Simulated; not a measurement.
Entries from a set of simulations; values are calculated unless marked as measured.

**TaC (Fm-3m): thermal expansion from first principles**

It takes space group Fm-3m (No. 225, cubic). The conventional cell has a = 4.495 Å, b = 4.495 Å, c = 4.495 Å, α = 90.00°, β = 90.00°, γ = 90.00°. Ta has 6 C at 2.25 Å nearest. C has 6 Ta at 2.25 Å nearest. Farther neighbours are not listed.

```
method                                           : DFT RPBE, scalar-relativistic, plane waves, PAW
program                                          : unnamed code
settings of one run                              : cutoff 487.2 eV, 16×16×16 k-mesh, Methfessel-Paxton occupations, smearing width 0.2 eV, highest temperature 1200 K, 4×4×4 q-mesh
cost                                             : 7 runs, 23 min in all on 4 threads of Arm Neoverse V2, shared host (the runs of this entry)
notes                                            : The database entry behind the starting cell differs from later determinations by our own check (0.1 to 0.3 % short, probably kX units). The program’s warnings: thermal expansion settings.
settings of these figures                        : RPBE, 487.2 eV, k 16×16×16, q 4×4×4
volume expansion coefficient at 298 K            : 19.16 1e-6/K
C_P at 298 K                                     : 19.14 J/mol-atom/K
entropy at 298 K                                 : 21.89 J/mol-atom/K
isothermal bulk modulus at 298 K                 : 298.8 GPa
Grüneisen parameter at 298 K                     : 2.087
volume at 298 K                                  : 11.45 Å³/atom
principal linear expansion coefficients at 298 K : 6.387, 6.387, 6.387 1e-6/K
```

Near room temperature TaC expands by 19.2 × 10⁻⁶/K in volume by RPBE, with C_P = 19.1 J/(mol K) per mole of atoms and B_T = 299 GPa. C_P at room temperature is 77 % of the classical 3R an atom, so the stiffest modes are still partly frozen out. In this metal the study includes the electrons' free energy, which adds a term that grows with temperature, so the heat capacities need not level off at 3R.

[Logs are printed without paths, hosts, clocks, repeated set-up lines and the standing remarks that a program may print on its own settings, such as how far it seeks lower states.]

[Hosts, paths, dates, database ids (printed as entryN), source tags and the programs' standing remarks are cut or masked in the printed files.]

[A step with changed settings may run another functional than the one named; its input shows which.]
